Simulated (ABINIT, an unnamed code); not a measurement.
# ZrSe2 (P-3m1): zone-centre phonons, part 3 of 3

Aim: the zone-centre modes of ZrSe2 (P-3m1).

ABINIT 10.8.3; DFT LDA, scalar-relativistic, plane waves, JTH PAW pseudopotentials.

So far. Step 2 (Relaxing the cell and atoms): The volume changes by -0.3 % from the cell with which this run began. Step 4 (Zone-centre response): The acoustic modes at Γ come out as far as 1.4 cm⁻¹ from zero, where they should vanish, a small numerical error. The relaxed cell has a = 3.689, c = 5.950 Å (conventional setting).

## 5. Zone-centre analysis

anaddb reads the merged derivatives and imposes the acoustic sum rule.

The input, anaddb.abi:

```
ddb_filepath "gamma_DDB"
output_file "anaddb.abo"
outdata_prefix "anaddb"
asr 1
chneut 1
enunit 2
eivec 1
nph1l 1
qph1l 0.0 0.0 0.0 1.0
```

The input, mrgddb.in:

```
gamma_DDB
merged
1
dfpt_gammao_DDB
```

On the command line:

```console
> mrgddb < mrgddb.in > mrgddb.log
> OMP_NUM_THREADS=1 anaddb anaddb.abi > anaddb.log
```

anaddb.abo, the main output file:

```text
-outvars_anaddb: echo values of input variables ----------------------

 Miscellaneous information :
      enunit         2
       eivec         1
         asr         1
 First list of wavevector (reduced coord.) :
       nph1l         1
       qph1l
                     0.00000000E+00  0.00000000E+00  0.00000000E+00    1.000E+00

================================================================================

 read the DDB information and perform some checks

  ==== Info on the Cryst% object ====
 Real(R)+Recip(G) space primitive vectors, cartesian coordinates (Bohr,Bohr^-1):
 R(1)=  6.9704066  0.0000000  0.0000000  G(1)=  0.1434637  0.0828288  0.0000000
 R(2)= -3.4852033  6.0365492  0.0000000  G(2)=  0.0000000  0.1656576  0.0000000
 R(3)=  0.0000000  0.0000000 11.2433630  G(3)=  0.0000000  0.0000000  0.0889414
 Unit cell volume ucvol=  4.7308926E+02 bohr^3
 Angles (23,13,12)=  9.00000000E+01  9.00000000E+01  1.20000000E+02 degrees
 Time-reversal symmetry is present
 Reduced atomic positions [iatom, xred, symbol]:
    1)    0.0000000  0.0000000  0.0000000  Zr
    2)    0.6666667  0.3333333  0.7332368  Se
    3)    0.3333333  0.6666667  0.2667632  Se

 DDB file with 1 blocks has been read.

================================================================================

 Treat the first list of vectors

  Phonon wavevector (reduced coordinates) :  0.00000  0.00000  0.00000
 Phonon energies in Hartree :
   0.000000E+00  0.000000E+00  0.000000E+00  5.661333E-04  5.661333E-04
   6.637184E-04  6.637184E-04  8.901991E-04  1.159050E-03
 Phonon energies in meV     :
-  0.000000E+00  0.000000E+00  0.000000E+00  1.540527E+01  1.540527E+01
-  1.806070E+01  1.806070E+01  2.422355E+01  3.153936E+01
 Phonon frequencies in cm-1    :
-  0.000000E+00  0.000000E+00  0.000000E+00  1.242519E+02  1.242519E+02
-  1.456694E+02  1.456694E+02  1.953761E+02  2.543821E+02
 Phonon frequencies in Thz     :
-  0.000000E+00  0.000000E+00  0.000000E+00  3.724978E+00  3.724978E+00
-  4.367057E+00  4.367057E+00  5.857229E+00  7.626182E+00
 Phonon energies in Kelvin  :
-  0.000000E+00  0.000000E+00  0.000000E+00  1.787708E+02  1.787708E+02
-  2.095857E+02  2.095857E+02  2.811026E+02  3.659990E+02

 Eigendisplacements
 (will be given, for each mode : in cartesian coordinates
   for each atom the real part of the displacement vector,
   then the imaginary part of the displacement vector - absolute values smaller than 1.0d-7 are set to zero)
  Mode number    1   Energy    0.000000E+00
 Attention : low frequency mode.
   (Could be unstable or acoustic mode)
-  1  0.00000000E+00  0.00000000E+00  1.48386561E-03
-     0.00000000E+00  0.00000000E+00  0.00000000E+00
-  2  0.00000000E+00  0.00000000E+00  1.48386649E-03
-     0.00000000E+00  0.00000000E+00  0.00000000E+00
-  3  0.00000000E+00  0.00000000E+00  1.48386649E-03
-     0.00000000E+00  0.00000000E+00  0.00000000E+00
  Mode number    2   Energy    0.000000E+00
 Attention : low frequency mode.
   (Could be unstable or acoustic mode)
-  1  0.00000000E+00 -1.48386444E-03  0.00000000E+00
-     0.00000000E+00  0.00000000E+00  0.00000000E+00
-  2  0.00000000E+00 -1.48386716E-03  0.00000000E+00
-     0.00000000E+00  0.00000000E+00  0.00000000E+00
-  3  0.00000000E+00 -1.48386716E-03  0.00000000E+00
-     0.00000000E+00  0.00000000E+00  0.00000000E+00
  Mode number    3   Energy    0.000000E+00
 Attention : low frequency mode.
   (Could be unstable or acoustic mode)
-  1  1.48386444E-03  0.00000000E+00  0.00000000E+00
-     0.00000000E+00  0.00000000E+00  0.00000000E+00
-  2  1.48386716E-03  0.00000000E+00  0.00000000E+00
-     0.00000000E+00  0.00000000E+00  0.00000000E+00
-  3  1.48386716E-03  0.00000000E+00  0.00000000E+00
-     0.00000000E+00  0.00000000E+00  0.00000000E+00
  Mode number    4   Energy    5.661333E-04
-  1  0.00000000E+00  1.95235611E-03  0.00000000E+00
-     0.00000000E+00  0.00000000E+00  0.00000000E+00
-  2  0.00000000E+00 -1.12779513E-03  0.00000000E+00
-     0.00000000E+00  0.00000000E+00  0.00000000E+00
-  3  0.00000000E+00 -1.12779513E-03  0.00000000E+00
-     0.00000000E+00  0.00000000E+00  0.00000000E+00
  Mode number    5   Energy    5.661333E-04
-  1  1.95235611E-03  0.00000000E+00  0.00000000E+00
-     0.00000000E+00  0.00000000E+00  0.00000000E+00
-  2 -1.12779513E-03  0.00000000E+00  0.00000000E+00
-     0.00000000E+00  0.00000000E+00  0.00000000E+00
-  3 -1.12779513E-03  0.00000000E+00  0.00000000E+00
-     0.00000000E+00  0.00000000E+00  0.00000000E+00
  Mode number    6   Energy    6.637184E-04
-  1  0.00000000E+00  0.00000000E+00  0.00000000E+00
-     0.00000000E+00  0.00000000E+00  0.00000000E+00
-  2  0.00000000E+00  1.86380890E-03  0.00000000E+00
-     0.00000000E+00  0.00000000E+00  0.00000000E+00
-  3  0.00000000E+00 -1.86380890E-03  0.00000000E+00
-     0.00000000E+00  0.00000000E+00  0.00000000E+00
  Mode number    7   Energy    6.637184E-04
-  1  0.00000000E+00  0.00000000E+00  0.00000000E+00
-     0.00000000E+00  0.00000000E+00  0.00000000E+00
-  2  1.86380890E-03  0.00000000E+00  0.00000000E+00
-     0.00000000E+00  0.00000000E+00  0.00000000E+00
-  3 -1.86380890E-03  0.00000000E+00  0.00000000E+00
-     0.00000000E+00  0.00000000E+00  0.00000000E+00
  Mode number    8   Energy    8.901991E-04
;  1  0.00000000E+00  0.00000000E+00  0.00000000E+00
;     0.00000000E+00  0.00000000E+00  0.00000000E+00
;  2  0.00000000E+00  0.00000000E+00  1.86380890E-03
;     0.00000000E+00  0.00000000E+00  0.00000000E+00
;  3  0.00000000E+00  0.00000000E+00 -1.86380890E-03
;     0.00000000E+00  0.00000000E+00  0.00000000E+00
  Mode number    9   Energy    1.159050E-03
;  1  0.00000000E+00  0.00000000E+00  1.95235523E-03
;     0.00000000E+00  0.00000000E+00  0.00000000E+00
;  2  0.00000000E+00  0.00000000E+00 -1.12779602E-03
;     0.00000000E+00  0.00000000E+00  0.00000000E+00
;  3  0.00000000E+00  0.00000000E+00 -1.12779602E-03
;     0.00000000E+00  0.00000000E+00  0.00000000E+00

 Analysis of degeneracies and characters (maximum tolerance=1.00E-06 a.u.)
 For each vibration mode, or group of modes if degenerate,
 the characters are given for each symmetry operation (see the list in the log file).
 Symmetry characters of vibration mode #   1
       degenerate with vibration modes #   2 to    3
  3.0 -3.0  1.0 -1.0  0.0 -0.0  1.0 -1.0  0.0 -0.0  1.0 -1.0
 Symmetry characters of vibration mode #   4
        degenerate with vibration mode #   5
  2.0 -2.0  0.0  0.0 -1.0  1.0 -0.0  0.0 -1.0  1.0 -0.0  0.0
 Symmetry characters of vibration mode #   6
        degenerate with vibration mode #   7
  2.0  2.0 -0.0 -0.0 -1.0 -1.0  0.0  0.0 -1.0 -1.0  0.0  0.0
 Symmetry characters of vibration mode #   8
  1.0  1.0  1.0  1.0  1.0  1.0  1.0  1.0  1.0  1.0  1.0  1.0
 Symmetry characters of vibration mode #   9
  1.0 -1.0  1.0 -1.0  1.0 -1.0  1.0 -1.0  1.0 -1.0  1.0 -1.0
-
```

Read from the output:

* lowest optical zone-centre mode: 124.2 cm⁻¹

No LO-TO term; unit eigenvectors of the mass-weighted matrix, from anaddb's displacements. The modes at Γ (shares of kinetic energy by element, %):

| mode | frequency (cm⁻¹) | Zr % | Se % |
| --- | --- | --- | --- |
| 1 | 0.0 | 37 | 63 |
| 2 | 0.0 | 37 | 63 |
| 3 | 0.0 | 37 | 63 |
| 4 | 124.3 | 63 | 37 |
| 5 | 124.3 | 63 | 37 |
| 6 | 145.7 | 0 | 100 |
| 7 | 145.7 | 0 | 100 |
| 8 | 195.4 | 0 | 100 |
| 9 | 254.4 | 63 | 37 |

Displacements in mode 4 (124.3 cm⁻¹), the largest set to 1:
```
Zr1  0.00  1.00  0.00
Se2  0.00 -0.58  0.00
Se3  0.00 -0.58  0.00
```

Displacements in mode 6 (145.7 cm⁻¹), the largest set to 1:
```
Zr1  0.00  0.00  0.00
Se2  0.00  1.00  0.00
Se3  0.00 -1.00  0.00
```

The rule moves no optical mode by more than 0.1 cm⁻¹.

## 6. Sum rules set otherwise (asr 0)

Without the rule the raw error of the acoustic modes shows.

Edit anaddb.abi of step 5 so:

```diff
@@ -3,4 +3,4 @@
 outdata_prefix "anaddb"
-asr 1
-chneut 1
+asr 0
+chneut 0
 enunit 2
```

mrgddb.in is that of step 5.

anaddb.abo, the main output file:

```text
-outvars_anaddb: echo values of input variables ----------------------

 Miscellaneous information :
      enunit         2
       eivec         1
      chneut         0
 First list of wavevector (reduced coord.) :
       nph1l         1
       qph1l
                     0.00000000E+00  0.00000000E+00  0.00000000E+00    1.000E+00

================================================================================

 read the DDB information and perform some checks

  ==== Info on the Cryst% object ====
 Real(R)+Recip(G) space primitive vectors, cartesian coordinates (Bohr,Bohr^-1):
 R(1)=  6.9704066  0.0000000  0.0000000  G(1)=  0.1434637  0.0828288  0.0000000
 R(2)= -3.4852033  6.0365492  0.0000000  G(2)=  0.0000000  0.1656576  0.0000000
 R(3)=  0.0000000  0.0000000 11.2433630  G(3)=  0.0000000  0.0000000  0.0889414
 Unit cell volume ucvol=  4.7308926E+02 bohr^3
 Angles (23,13,12)=  9.00000000E+01  9.00000000E+01  1.20000000E+02 degrees
 Time-reversal symmetry is present
 Reduced atomic positions [iatom, xred, symbol]:
    1)    0.0000000  0.0000000  0.0000000  Zr
    2)    0.6666667  0.3333333  0.7332368  Se
    3)    0.3333333  0.6666667  0.2667632  Se

 DDB file with 1 blocks has been read.

================================================================================

 Treat the first list of vectors

  Phonon wavevector (reduced coordinates) :  0.00000  0.00000  0.00000
 Phonon energies in Hartree :
   4.214335E-06  6.559869E-06  6.559869E-06  5.661548E-04  5.661548E-04
   6.637700E-04  6.637700E-04  8.901869E-04  1.159070E-03
 Phonon energies in meV     :
-  1.146779E-01  1.785031E-01  1.785031E-01  1.540586E+01  1.540586E+01
-  1.806210E+01  1.806210E+01  2.422322E+01  3.153990E+01
 Phonon frequencies in cm-1    :
-  9.249396E-01  1.439725E+00  1.439725E+00  1.242566E+02  1.242566E+02
-  1.456807E+02  1.456807E+02  1.953734E+02  2.543865E+02
 Phonon frequencies in Thz     :
-  2.772899E-02  4.316186E-02  4.316187E-02  3.725120E+00  3.725120E+00
-  4.367397E+00  4.367397E+00  5.857149E+00  7.626314E+00
 Phonon energies in Kelvin  :
-  1.330782E+00  2.071443E+00  2.071443E+00  1.787776E+02  1.787776E+02
-  2.096020E+02  2.096020E+02  2.810988E+02  3.660054E+02

 Eigendisplacements
 (will be given, for each mode : in cartesian coordinates
   for each atom the real part of the displacement vector,
   then the imaginary part of the displacement vector - absolute values smaller than 1.0d-7 are set to zero)
  Mode number    1   Energy    4.214335E-06
 Attention : low frequency mode.
   (Could be unstable or acoustic mode)
;  1  0.00000000E+00  0.00000000E+00  1.48379031E-03
;     0.00000000E+00  0.00000000E+00  0.00000000E+00
;  2  0.00000000E+00  0.00000000E+00  1.48390999E-03
;     0.00000000E+00  0.00000000E+00  0.00000000E+00
;  3  0.00000000E+00  0.00000000E+00  1.48390999E-03
;     0.00000000E+00  0.00000000E+00  0.00000000E+00
  Mode number    2   Energy    6.559869E-06
 Attention : low frequency mode.
   (Could be unstable or acoustic mode)
-  1  0.00000000E+00 -1.48406866E-03  0.00000000E+00
-     0.00000000E+00  0.00000000E+00  0.00000000E+00
-  2  0.00000000E+00 -1.48374918E-03  0.00000000E+00
-     0.00000000E+00  0.00000000E+00  0.00000000E+00
-  3  0.00000000E+00 -1.48374918E-03  0.00000000E+00
-     0.00000000E+00  0.00000000E+00  0.00000000E+00
  Mode number    3   Energy    6.559869E-06
 Attention : low frequency mode.
   (Could be unstable or acoustic mode)
-  1  1.48406866E-03  0.00000000E+00  0.00000000E+00
-     0.00000000E+00  0.00000000E+00  0.00000000E+00
-  2  1.48374918E-03  0.00000000E+00  0.00000000E+00
-     0.00000000E+00  0.00000000E+00  0.00000000E+00
-  3  1.48374918E-03  0.00000000E+00  0.00000000E+00
-     0.00000000E+00  0.00000000E+00  0.00000000E+00
  Mode number    4   Energy    5.661548E-04
-  1  0.00000000E+00  1.95220088E-03  0.00000000E+00
-     0.00000000E+00  0.00000000E+00  0.00000000E+00
-  2  0.00000000E+00 -1.12795034E-03  0.00000000E+00
-     0.00000000E+00  0.00000000E+00  0.00000000E+00
-  3  0.00000000E+00 -1.12795034E-03  0.00000000E+00
-     0.00000000E+00  0.00000000E+00  0.00000000E+00
  Mode number    5   Energy    5.661548E-04
-  1  1.95220088E-03  0.00000000E+00  0.00000000E+00
-     0.00000000E+00  0.00000000E+00  0.00000000E+00
-  2 -1.12795034E-03  0.00000000E+00  0.00000000E+00
-     0.00000000E+00  0.00000000E+00  0.00000000E+00
-  3 -1.12795034E-03  0.00000000E+00  0.00000000E+00
-     0.00000000E+00  0.00000000E+00  0.00000000E+00
  Mode number    6   Energy    6.637700E-04
-  1  0.00000000E+00  0.00000000E+00  0.00000000E+00
-     0.00000000E+00  0.00000000E+00  0.00000000E+00
-  2  0.00000000E+00 -1.86380890E-03  0.00000000E+00
-     0.00000000E+00  0.00000000E+00  0.00000000E+00
-  3  0.00000000E+00  1.86380890E-03  0.00000000E+00
-     0.00000000E+00  0.00000000E+00  0.00000000E+00
  Mode number    7   Energy    6.637700E-04
-  1  0.00000000E+00  0.00000000E+00  0.00000000E+00
-     0.00000000E+00  0.00000000E+00  0.00000000E+00
-  2  1.86380890E-03  0.00000000E+00  0.00000000E+00
-     0.00000000E+00  0.00000000E+00  0.00000000E+00
-  3 -1.86380890E-03  0.00000000E+00  0.00000000E+00
-     0.00000000E+00  0.00000000E+00  0.00000000E+00
  Mode number    8   Energy    8.901869E-04
;  1  0.00000000E+00  0.00000000E+00  0.00000000E+00
;     0.00000000E+00  0.00000000E+00  0.00000000E+00
;  2  0.00000000E+00  0.00000000E+00  1.86380890E-03
;     0.00000000E+00  0.00000000E+00  0.00000000E+00
;  3  0.00000000E+00  0.00000000E+00 -1.86380890E-03
;     0.00000000E+00  0.00000000E+00  0.00000000E+00
  Mode number    9   Energy    1.159070E-03
;  1  0.00000000E+00  0.00000000E+00  1.95241245E-03
;     0.00000000E+00  0.00000000E+00  0.00000000E+00
;  2  0.00000000E+00  0.00000000E+00 -1.12773879E-03
;     0.00000000E+00  0.00000000E+00  0.00000000E+00
;  3  0.00000000E+00  0.00000000E+00 -1.12773879E-03
;     0.00000000E+00  0.00000000E+00  0.00000000E+00

 Analysis of degeneracies and characters (maximum tolerance=1.00E-06 a.u.)
 For each vibration mode, or group of modes if degenerate,
 the characters are given for each symmetry operation (see the list in the log file).
 Symmetry characters of vibration mode #   1
  1.0 -1.0  1.0 -1.0  1.0 -1.0  1.0 -1.0  1.0 -1.0  1.0 -1.0
 Symmetry characters of vibration mode #   2
        degenerate with vibration mode #   3
  2.0 -2.0  0.0  0.0 -1.0  1.0  0.0 -0.0 -1.0  1.0 -0.0  0.0
 Symmetry characters of vibration mode #   4
        degenerate with vibration mode #   5
  2.0 -2.0  0.0 -0.0 -1.0  1.0  0.0 -0.0 -1.0  1.0 -0.0  0.0
 Symmetry characters of vibration mode #   6
        degenerate with vibration mode #   7
  2.0  2.0  0.0  0.0 -1.0 -1.0  0.0  0.0 -1.0 -1.0 -0.0 -0.0
 Symmetry characters of vibration mode #   8
  1.0  1.0  1.0  1.0  1.0  1.0  1.0  1.0  1.0  1.0  1.0  1.0
 Symmetry characters of vibration mode #   9
  1.0 -1.0  1.0 -1.0  1.0 -1.0  1.0 -1.0  1.0 -1.0  1.0 -1.0
-
```

Read from the output:

```yaml
lowest_optical_zone_centre_mode: 124.3 cm⁻¹
```

Zone-centre frequencies as printed; negative means imaginary. Modes:

| mode | frequency (cm⁻¹) |
| --- | --- |
| 1 | 0.92 |
| 2 | 1.44 |
| 3 | 1.44 |
| 4 | 124.3 |
| 5 | 124.3 |
| 6 | 145.7 |
| 7 | 145.7 |
| 8 | 195.4 |
| 9 | 254.4 |

## 7. Results

```yaml
space_group_after_relaxation: P-3m1
volume_per_atom: 23.4 Å³
highest_optical_zone_centre_mode_no_lo_to_term: 254.4 cm⁻¹
lowest_optical_zone_centre_mode: 124.2 cm⁻¹
imaginary_optical_modes_at_the_zone_centre_no_q_mesh_in_this_session: none
```

In words: At the LDA level the optical modes of ZrSe2 (P-3m1) at the zone centre run from 124 to 254 cm⁻¹. These are harmonic frequencies at zero temperature: anharmonic shifts and linewidths and thermal expansion are left out. In a metal the frequencies hang on the k mesh and the smearing, most of all near Kohn anomalies. The structure comes from a database by way of an earlier relaxation and need not be the phase that is stable at ambient conditions.

[Host names and launcher messages were left out of these logs when they were recorded.]

[Logs are printed without paths, hosts, clocks, repeated set-up lines and the standing remarks that a program may print on its own settings, such as how far it seeks lower states.]

[Hosts, paths, dates, database ids (printed as entryN), source tags and the programs' standing remarks are cut or masked in the printed files.]
